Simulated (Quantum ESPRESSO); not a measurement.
# Angle-resolved view of monolayer TiSeS, part 5 of 8

Aim: the bands that angle-resolved photoemission would see on monolayer TiSeS, and the vacuum level.

Quantum ESPRESSO 7.5; DFT, PBEsol, plane waves, ultrasoft GBRV pseudopotentials, scalar-relativistic.

So far. Step 2 (The crystal that the slab is cut from): The run ends at a pressure of -2.86 GPa, with forces up to 0.17 eV/Å.

## (6) Projected DOS and spectra (continued)

The intensity has structure finer than the step of the table below, so its rows give means over 1 eV, whole bins alone (the curve runs from -15.8 to 1.42 eV). Peaks (eV: height): Se K-beta valence -2.2: 100.0; Se K-beta valence, E along x -2.3: 89.4; Se K-beta valence, E along y -2.3: 89.4; Se K-beta valence, E along z -2.1: 122; Se L3-N1 -12.4: 99.9.

Shapes are the site's partial DOS without matrix elements, which overweights lines from ligand s bands. Table of intensity by emission energy less the core level's binding energy, zero at the Fermi level; means over each step; 7 of 11 lines; values in % of the unpolarised maximum:

| emission energy less the core level's binding energy (eV) | Se K-beta valence | Se K-beta valence, E along x | Se K-beta valence, E along y | Se K-beta valence, E along z | Se L3-N1 | Ti L-alpha | S K-beta |
| --- | --- | --- | --- | --- | --- | --- | --- |
| -15 | 2.11 | 2.16 | 2.16 | 2.03 | 11.0 | 0.250 | 0.365 |
| -14 | 2.86 | 2.97 | 2.97 | 2.64 | 30.2 | 0.579 | 0.628 |
| -13 | 3.77 | 3.95 | 3.95 | 3.42 | 73.3 | 3.53 | 1.25 |
| -12 | 4.22 | 4.35 | 4.35 | 3.97 | 81.8 | 6.78 | 1.32 |
| -11 | 4.46 | 4.53 | 4.53 | 4.34 | 27.5 | 1.03 | 0.854 |
| -10 | 5.32 | 5.38 | 5.38 | 5.20 | 9.97 | 0.475 | 0.970 |
| -9 | 7.05 | 7.17 | 7.17 | 6.83 | 5.08 | 0.447 | 1.33 |
| -8 | 10.2 | 10.5 | 10.5 | 9.71 | 3.16 | 0.578 | 2.05 |
| -7 | 16.6 | 17.3 | 17.3 | 15.2 | 2.30 | 0.961 | 3.79 |
| -6 | 30.4 | 32.3 | 32.3 | 26.8 | 2.21 | 3.12 | 11.2 |
| -5 | 55.9 | 58.6 | 58.6 | 50.5 | 3.58 | 18.3 | 45.4 |
| -4 | 79.9 | 79.6 | 79.6 | 80.6 | 4.61 | 35.7 | 71.7 |
| -3 | 93.3 | 86.6 | 86.6 | 107 | 3.84 | 75.7 | 90.2 |
| -2 | 98.4 | 88.1 | 88.1 | 119 | 3.73 | 48.6 | 65.2 |
| -1 | 78.2 | 73.0 | 73.0 | 88.6 | 2.23 | 28.9 | 33.3 |
| 0 | 43.5 | 42.8 | 42.8 | 44.9 | 1.000 | 15.2 | 9.15 |

Sums over each group's atoms; left-over states aren't shared out by site. Site centres, by row:

| group | element | shell | occupied states | centre of occupied part (eV) | centre up to the window's top (eV) |
| --- | --- | --- | --- | --- | --- |
| layer 1 | Se | 4s | 1.888 | -11.95 | -11.63 |
| layer 1 | Se | 4p | 4.453 | -2.806 | -1.67 |
| layer 2 | Ti | 4s | 0.5555 | -8.462 | -7.432 |
| layer 2 | Ti | 3d | 2.424 | -3.173 | 0.7443 |
| layer 3 | S | 3s | 1.838 | -11.94 | -11.48 |
| layer 3 | S | 3p | 4.566 | -3.201 | -2.076 |

Window up to 5.1 eV. Shell moments, by row:

| element | shell | occupied states an atom | centre of occupied part (eV) | rms width of occupied part (eV) | centre up to the window's top (eV) | rms width up to the window's top (eV) |
| --- | --- | --- | --- | --- | --- | --- |
| Se | 4s | 1.888 | -11.95 | 2.307 | -11.63 | 3.15 |
| Se | 4p | 4.453 | -2.806 | 1.662 | -1.67 | 2.671 |
| Ti | 4s | 0.5555 | -8.462 | 4.55 | -7.432 | 5.424 |
| Ti | 4p* | 0.273 | -3.55 | 2.925 | 1.524 | 3.679 |
| Ti | 3d | 2.424 | -3.173 | 2.443 | 0.7443 | 2.774 |
| S | 3s | 1.838 | -11.94 | 2.195 | -11.48 | 3.374 |
| S | 3p | 4.566 | -3.201 | 1.416 | -2.076 | 2.663 |

Broadened DOS, unweighted empty DOS against E, zero at the Fermi level; read off at these points:

| E (eV) | broadened DOS, unweighted empty DOS (states/eV/cell) |
| --- | --- |
| -0.93 | 7.3e-6 |
| -0.73 | 3.3e-4 |
| -0.53 | 0.00674 |
| -0.33 | 0.0630 |
| -0.23 | 0.147 |
| -0.03 | 0.508 |
| 0.17 | 1.07 |
| 0.37 | 1.65 |
| 0.57 | 2.06 |
| 0.77 | 2.07 |
| 0.97 | 1.83 |
| 1.07 | 1.85 |
| 1.27 | 2.54 |
| 1.47 | 3.80 |
| 1.67 | 4.63 |
| 1.87 | 4.30 |
| 2.07 | 2.85 |
| 2.27 | 1.25 |
| 2.47 | 0.529 |
| 2.57 | 0.602 |
| 2.77 | 1.40 |
| 2.97 | 2.34 |
| 3.17 | 2.73 |
| 3.37 | 2.87 |
| 3.57 | 3.11 |
| 3.67 | 3.17 |
| 3.77 | 3.09 |
| 3.87 | 2.82 |
| 4.07 | 1.76 |
| 4.27 | 0.726 |
| 4.47 | 0.313 |

The spectra weight each projected shell by its atomic cross section (Dirac–Hartree–Slater) and angular factor, for linear light with the analyser at 0° from the polarisation. Broadening, on top of any smearing of the DOS itself: a Gaussian of 0.2 eV and a Lorentzian of 0.2 eV plus 0.03 times the binding energy (full widths), Fermi edge at 77 K. Each atom is damped by exp[−depth/(λ cos θ)], θ = 0° from the normal, λ from the universal curve. Curves are cut 10 eV under the photon energy, above any shell that the free atom's threshold puts out of reach, or at the lower edge of the window: 11.2 eV at 21.2 eV, 15.8 eV at 40.8 eV, 15.8 eV at 1486.7 eV and 15.8 eV at 9251.7 eV. A star in tables and legends marks shells that hold the states left over by the projection (1.3 % of the filled ones), a stand-in for orbitals that the files don't project on. Dipole terms alone, which is rough above 3 keV; no background, satellites or final-state effects.

How the area divides among the shells (%):

| shell | 21.2 eV | 40.8 eV | 1486.7 eV | 9251.7 eV |
| --- | --- | --- | --- | --- |
| Se 4s | 0.0 | 5.2 | 28.2 | 56.5 |
| Se 4p | 61.0 | 19.0 | 37.0 | 17.9 |
| Ti 4s | 0.1 | 0.9 | 1.6 | 2.2 |
| Ti 3d | 13.9 | 63.3 | 1.6 | 0.1 |
| S 3s | 0.0 | 7.3 | 21.6 | 22.0 |
| S 3p | 24.9 | 4.3 | 9.8 | 1.2 |

At the Fermi level the DOS is 0.89 states/eV a cell, and on the broadened curves Ti 3d holds 67 % of the total there.

## (7) Bands by layer

The bands are solved at chosen points on the fixed potential, and their plane-wave coefficients give each state's share by layer.

Contents of bands.in:

```
&control
  calculation = 'bands'
  prefix = 'pes'
  outdir = './tmp'
  pseudo_dir = './pp'
  verbosity = 'high'
  tefield = .true.
  dipfield = .true.
/
&system
  ibrav = 0
  nat = 3
  ntyp = 3
  ecutwfc = 40.0
  ecutrho = 200.0
  occupations = 'smearing'
  nbnd = 20
  smearing = 'fd'
  degauss = 0.00367
  edir = 3
  emaxpos = 0.98
  eopreg = 0.04
  eamp = 0.0
/
&electrons
  conv_thr = 1.8e-08
  mixing_beta = 0.3
  electron_maxstep = 120
  mixing_mode = 'local-TF'
  diago_full_acc = .true.
/
ATOMIC_SPECIES
Se 78.9710 se_pbesol_v1.uspp.F.UPF
Ti 47.8670 ti_pbesol_v1.4.uspp.F.UPF
S 32.0600 s_pbesol_v1.4.uspp.F.UPF
CELL_PARAMETERS angstrom
 3.364245510 -0.000000010 0.000000000
 -1.682122770 2.913522140 0.000000000
 0.000000000 0.000000000 17.920309110
ATOMIC_POSITIONS crystal
Se 0.666666660 0.333333330 0.583888890
Ti 0.333333340 0.666666670 0.492519770
S -0.000000000 0.000000000 0.416334880
K_POINTS crystal
48
 0.33333333 0.33333333 0.00000000 1
 0.31666667 0.31666667 0.00000000 1
 0.30000000 0.30000000 0.00000000 1
 0.28333333 0.28333333 0.00000000 1
 0.26666667 0.26666667 0.00000000 1
 0.25000000 0.25000000 0.00000000 1
 ! [... 40 more points ...]
 0.36666667 0.26666667 0.00000000 1
 0.35000000 0.30000000 0.00000000 1
```

Launch:

```sh
> OMP_NUM_THREADS=1 mpirun -n 4 pw.x -nk 4 -in bands.in > bands.out
```

Log:

```text
[banner, memory and clock lines left out]
Program PWSCF v.7.5 starts

          URL

     Presently no symmetry can be used with electric field

     Atomic positions and unit cell read from directory:
     ./tmp/pes.save/

     G-vector sticks info

     bravais-lattice index     =            0
     lattice parameter (alat)  =       6.3575  a.u.
     unit-cell volume          =    1185.3541 (a.u.)^3
     number of atoms/cell      =            3
     number of atomic types    =            3
     number of electrons       =        24.00
     number of Kohn-Sham states=           20
     kinetic-energy cutoff     =      40.0000  Ry
     charge density cutoff     =     200.0000  Ry
     Exchange-correlation= SLA  PW   PSX  PSC
                           (   1   4  10   8   0   0   0)

     celldm(1)=   6.357503  celldm(2)=   0.000000  celldm(3)=   0.000000
     celldm(4)=   0.000000  celldm(5)=   0.000000  celldm(6)=   0.000000

     crystal axes: (cart. coord. in units of alat)
               a(1) = (   1.000000  -0.000000   0.000000 )
               a(2) = (  -0.500000   0.866025   0.000000 )
               a(3) = (   0.000000   0.000000   5.326695 )

     reciprocal axes: (cart. coord. in units 2 pi/alat)
               b(1) = (  1.000000  0.577350 -0.000000 )
               b(2) = (  0.000000  1.154701 -0.000000 )
               b(3) = ( -0.000000 -0.000000  0.187734 )

     PseudoPot. # 1 for Se read from file:
     ./pp/se_pbesol_v1.uspp.F.UPF
     Pseudo is Ultrasoft + core correction, Zval =  6.0
     Generated by new atomic code, or converted to UPF format
     Using radial grid of  877 points,  6 beta functions with:
                l(1) =   0
                l(2) =   0
                l(3) =   1
                l(4) =   1
                l(5) =   2
                l(6) =   2
     Q(r) pseudized with  8 coefficients,  rinner =    1.300   1.300   1.300
                                                       1.300   1.300

     PseudoPot. # 2 for Ti read from file:
     ./pp/ti_pbesol_v1.4.uspp.F.UPF
     Pseudo is Ultrasoft + core correction, Zval = 12.0
     Generated by new atomic code, or converted to UPF format
     Using radial grid of  851 points,  6 beta functions with:
                l(1) =   0
                l(2) =   0
                l(3) =   1
                l(4) =   1
                l(5) =   2
                l(6) =   2
     Q(r) pseudized with  6 coefficients,  rinner =    1.000   1.000   1.000
                                                       1.000   1.000

     PseudoPot. # 3 for S  read from file:
     ./pp/s_pbesol_v1.4.uspp.F.UPF
     Pseudo is Ultrasoft + core correction, Zval =  6.0
     Generated by new atomic code, or converted to UPF format
     Using radial grid of  907 points,  6 beta functions with:
                l(1) =   0
                l(2) =   0
                l(3) =   1
                l(4) =   1
                l(5) =   2
                l(6) =   2
     Q(r) pseudized with  8 coefficients,  rinner =    1.300   1.300   1.300
                                                       1.300   1.300

     atomic species   valence    mass     pseudopotential
     Se                6.00    78.97100     Se( 1.00)
     Ti               12.00    47.86700     Ti( 1.00)
     S                 6.00    32.06000     S ( 1.00)

     No symmetry found

                                    s                        frac. trans.

      isym =  1     identity

 cryst.   s( 1) = (     1          0          0      )
                  (     0          1          0      )
                  (     0          0          1      )

 cart.    s( 1) = (  1.0000000  0.0000000  0.0000000 )
                  (  0.0000000  1.0000000  0.0000000 )
                  (  0.0000000  0.0000000  1.0000000 )

   Cartesian axes

     site n.     atom                  positions (alat units)
         1        Se     tau(   1) = (   0.5000000   0.2886751   3.1101979  )
         2        Ti     tau(   2) = (   0.0000000   0.5773503   2.6235025  )
         3        S      tau(   3) = (   0.0000000   0.0000000   2.2176888  )

   Crystallographic axes

     site n.     atom                  positions (cryst. coord.)
         1        Se     tau(   1) = (  0.6666667  0.3333333  0.5838889  )
         2        Ti     tau(   2) = (  0.3333333  0.6666667  0.4925198  )
         3        S      tau(   3) = (  0.0000000  0.0000000  0.4163349  )

     number of k points=    48  Fermi-Dirac smearing, width (Ry)=  0.0037
                       cart. coord. in units 2pi/alat
        k(    1) = (   0.3333333   0.5773503   0.0000000), wk =   0.0416667
        k(    2) = (   0.3166667   0.5484828   0.0000000), wk =   0.0416667
        k(    3) = (   0.3000000   0.5196152   0.0000000), wk =   0.0416667
        k(    4) = (   0.2833333   0.4907477   0.0000000), wk =   0.0416667
        k(    5) = (   0.2666667   0.4618802   0.0000000), wk =   0.0416667
        k(    6) = (   0.2500000   0.4330127   0.0000000), wk =   0.0416667
        k(    7) = (   0.2333333   0.4041452   0.0000000), wk =   0.0416667
        k(    8) = (   0.2166667   0.3752777   0.0000000), wk =   0.0416667
        k(    9) = (   0.2000000   0.3464102   0.0000000), wk =   0.0416667
        k(   10) = (   0.1833333   0.3175426   0.0000000), wk =   0.0416667
        k(   11) = (   0.1666667   0.2886751   0.0000000), wk =   0.0416667
        k(   12) = (   0.1500000   0.2598076   0.0000000), wk =   0.0416667
        k(   13) = (   0.1333333   0.2309401   0.0000000), wk =   0.0416667
        k(   14) = (   0.1166667   0.2020726   0.0000000), wk =   0.0416667
        k(   15) = (   0.1000000   0.1732051   0.0000000), wk =   0.0416667
        k(   16) = (   0.0833333   0.1443376   0.0000000), wk =   0.0416667
[...]
cryst. coord.
[...]
k(   41) = (   0.4666667   0.0666667   0.0000000), wk =   0.0416667
        k(   42) = (   0.4500000   0.1000000   0.0000000), wk =   0.0416667
        k(   43) = (   0.4333333   0.1333333   0.0000000), wk =   0.0416667
        k(   44) = (   0.4166667   0.1666667   0.0000000), wk =   0.0416667
        k(   45) = (   0.4000000   0.2000000   0.0000000), wk =   0.0416667
        k(   46) = (   0.3833333   0.2333333   0.0000000), wk =   0.0416667
        k(   47) = (   0.3666667   0.2666667   0.0000000), wk =   0.0416667
        k(   48) = (   0.3500000   0.3000000   0.0000000), wk =   0.0416667

     Dense  grid:    56667 G-vectors     FFT dimensions: (  30,  30, 160)

     Smooth grid:    40403 G-vectors     FFT dimensions: (  25,  25, 144)

     Dynamical RAM for                 wfc:       1.55 MB

     Dynamical RAM for     wfc (w. buffer):       1.55 MB

     Dynamical RAM for           str. fact:       2.59 MB

     Dynamical RAM for           local pot:       0.00 MB

     Dynamical RAM for          nlocal pot:       4.17 MB

     Dynamical RAM for                qrad:       3.41 MB

     Dynamical RAM for          rho,v,vnew:       5.89 MB

     Dynamical RAM for           G-vectors:       3.55 MB

     Dynamical RAM for          h,s,v(r/c):       0.07 MB

     Dynamical RAM for          <psi|beta>:       0.02 MB

     Dynamical RAM for                 psi:       3.09 MB

     Dynamical RAM for                hpsi:       3.09 MB

     Dynamical RAM for                spsi:       3.09 MB

     Dynamical RAM for      wfcinit/wfcrot:       3.10 MB

     Dynamical RAM for           addusdens:      41.07 MB

     Check: negative core charge=   -0.000001

     The potential is recalculated from file :
     ./tmp/pes.save/charge-density

     negative rho (up, down):  3.521E-03 0.000E+00

     Adding external electric field

     Computed dipole along edir(3) :
        Elec. dipole         -0.0319 Ry au,         -0.0810 Debye
        Ion. dipole          -0.0317 Ry au,         -0.0807 Debye
        Dipole                0.0103 Ry au,          0.0262 Debye
        Dipole field          0.0001 Ry au,

        Potential amp.       -0.0071 Ry
        Total length         32.5099 bohr

     Starting wfcs are   18 randomized atomic wfcs +    2 random wfcs

     Band Structure Calculation
     Davidson diagonalization with overlap

     Computing kpt #:     1  of    12 on this pool

     Computing kpt #:     2  of    12 on this pool

     Computing kpt #:     3  of    12 on this pool

     Computing kpt #:     4  of    12 on this pool

     Computing kpt #:     5  of    12 on this pool

     Computing kpt #:     6  of    12 on this pool

     Computing kpt #:     7  of    12 on this pool

     Computing kpt #:     8  of    12 on this pool

     Computing kpt #:     9  of    12 on this pool

     Computing kpt #:    10  of    12 on this pool

     Computing kpt #:    11  of    12 on this pool

     Computing kpt #:    12  of    12 on this pool

     ethr =  7.50E-11,  avg # of iterations = 60.4

     End of band structure calculation

          k = 0.3333 0.5774 0.0000 (  5022 PWs)   bands (ev):

   -57.9905 -34.4298 -34.4235 -34.3285 -12.9174 -12.8295  -5.3106  -5.0717
    -5.0594  -3.7617  -3.3833  -3.2378   0.5490   0.7737   0.8238   2.3896
     2.6522   6.2887   6.9441   7.2178

          k = 0.3167 0.5485 0.0000 (  5030 PWs)   bands (ev):

   -57.9905 -34.4347 -34.4178 -34.3286 -12.9230 -12.8372  -5.3675  -5.1644
    -4.8813  -3.7619  -3.3827  -3.2230   0.5179   0.7451   0.8779   2.3314
     2.7176   6.2917   6.9044   7.1888

          k = 0.3000 0.5196 0.0000 (  5038 PWs)   bands (ev):

   -57.9907 -34.4402 -34.4096 -34.3290 -12.9411 -12.8620  -5.4567  -5.1957
    -4.6719  -3.7570  -3.3980  -3.1678   0.4590   0.7049   0.9585   2.2280
     2.8394   6.3041   6.7753   7.1806

          k = 0.2833 0.4907 0.0000 (  5050 PWs)   bands (ev):

   -57.9911 -34.4439 -34.4013 -34.3298 -12.9766 -12.9018  -5.5087  -5.2033
    -4.4623  -3.7381  -3.4402  -3.0695   0.3907   0.6733   1.0234   2.1332
     2.9570   6.3165   6.6295   7.2007

          k = 0.2667 0.4619 0.0000 (  5030 PWs)   bands (ev):

   -57.9917 -34.4456 -34.3929 -34.3310 -13.0394 -12.9473  -5.5083  -5.1933
    -4.2655  -3.7195  -3.4790  -2.9410   0.3148   0.6516   1.0679   2.0606
     3.0457   6.2924   6.5483   7.1930

          k = 0.2500 0.4330 0.0000 (  5046 PWs)   bands (ev):

   -57.9924 -34.4449 -34.3847 -34.3325 -13.1330 -12.9934  -5.4581  -5.1599
    -4.0900  -3.7676  -3.4351  -2.7933   0.2327   0.6351   1.0988   2.0102
     3.0903   6.2252   6.5071   7.0820

          k = 0.2333 0.4041 0.0000 (  5046 PWs)   bands (ev):

   -57.9933 -34.4420 -34.3768 -34.3343 -13.2515 -13.0424  -5.3719  -5.0902
    -3.9368  -3.8845  -3.3033  -2.6343   0.1489   0.6170   1.1255   1.9775
     3.0837   6.1468   6.3554   6.9754

          k = 0.2167 0.3753 0.0000 (  5054 PWs)   bands (ev):

   -57.9943 -34.4367 -34.3692 -34.3365 -13.3880 -13.0957  -5.2725  -4.9675
    -4.0349  -3.7895  -3.1324  -2.4708   0.0703   0.5929   1.1514   1.9607
     3.0274   6.0204   6.1060   6.8742

          k = 0.2000 0.3464 0.0000 (  5056 PWs)   bands (ev):

[...]
2.9303   5.7390   5.9338   6.6594

          k = 0.1833 0.3175 0.0000 (  5065 PWs)   bands (ev):

[...]
2.8049   5.4346   5.7423   6.4040

          k = 0.1667 0.2887 0.0000 (  5061 PWs)   bands (ev):

[...]
2.6648   5.1462   5.5234   6.1487

          k = 0.1500 0.2598 0.0000 (  5075 PWs)   bands (ev):

[...]
2.5244   4.8803   5.2969   5.9058

          k = 0.1333 0.2309 0.0000 (  5087 PWs)   bands (ev):

[...]
2.4004   4.6391   5.0770   5.6799

          k = 0.1167 0.2021 0.0000 (  5091 PWs)   bands (ev):

[...]
2.4413   4.4236   4.8726   5.4723

          k = 0.1000 0.1732 0.0000 (  5101 PWs)   bands (ev):

[...]
2.5816   4.2341   4.6889   5.2835

          k = 0.0833 0.1443 0.0000 (  5095 PWs)   bands (ev):

[...]
2.7124   4.0706   4.5292   5.1137

[...]
k = 0.4667 0.3464 0.0000 (  5066 PWs)   bands (ev):

[...]
3.1982   5.3320   5.5081   6.8766

          k = 0.4500 0.3753 0.0000 (  5054 PWs)   bands (ev):

[...]
3.1769   5.5365   5.6861   7.1383

          k = 0.4333 0.4041 0.0000 (  5048 PWs)   bands (ev):

[...]
3.1424   5.7430   5.8952   7.4418

          k = 0.4167 0.4330 0.0000 (  5026 PWs)   bands (ev):

[...]
3.0912   5.9368   6.1099   7.5565

          k = 0.4000 0.4619 0.0000 (  5028 PWs)   bands (ev):

   -57.9912 -34.4557 -34.3884 -34.3300 -13.0048 -12.8799  -5.8830  -5.1727
    -4.1370  -3.6993  -3.3057  -3.0259   0.0832   0.9223   1.0084   2.2219
     3.0207   6.0963   6.3309   7.4175

          k = 0.3833 0.4907 0.0000 (  5016 PWs)   bands (ev):

   -57.9909 -34.4494 -34.3982 -34.3294 -12.9687 -12.8647  -5.7267  -5.1663
    -4.3698  -3.7314  -3.3724  -3.1042   0.2379   0.9034   0.9394   2.2130
     2.9303   6.2057   6.5595   7.2673

          k = 0.3667 0.5196 0.0000 (  5024 PWs)   bands (ev):

   -57.9907 -34.4425 -34.4081 -34.3289 -12.9403 -12.8490  -5.5565  -5.1637
    -4.6290  -3.7544  -3.3815  -3.1762   0.3817   0.8406   0.8985   2.2582
     2.8236   6.2655   6.7728   7.1764

          k = 0.3500 0.5485 0.0000 (  5040 PWs)   bands (ev):

   -57.9905 -34.4352 -34.4174 -34.3286 -12.9230 -12.8355  -5.3904  -5.1527
    -4.8731  -3.7615  -3.3813  -3.2234   0.5001   0.7839   0.8566   2.3369
     2.7138   6.2865   6.9096   7.1812

     XML data file, pseudopotentials, collected wavefunctions

                                        0.00s GPU  (     762 calls)
```

Run time: 21 s. Hardware: 4 MPI ranks of Intel Xeon Platinum 8488C (Sapphire Rapids), shared host.

[end of part 5 of 8]

[Logs are printed without paths, hosts, clocks, repeated set-up lines and the standing remarks that a program may print on its own settings, such as how far it seeks lower states.]

[Hosts, paths, dates, database ids (printed as entryN), source tags and the programs' standing remarks are cut or masked in the printed files.]

[Maps of the electrostatic potential energy from the unnamed code leave out the sawtooth potential of an applied field or a dipole correction, so their vacuum need not be flat; work functions include it.]
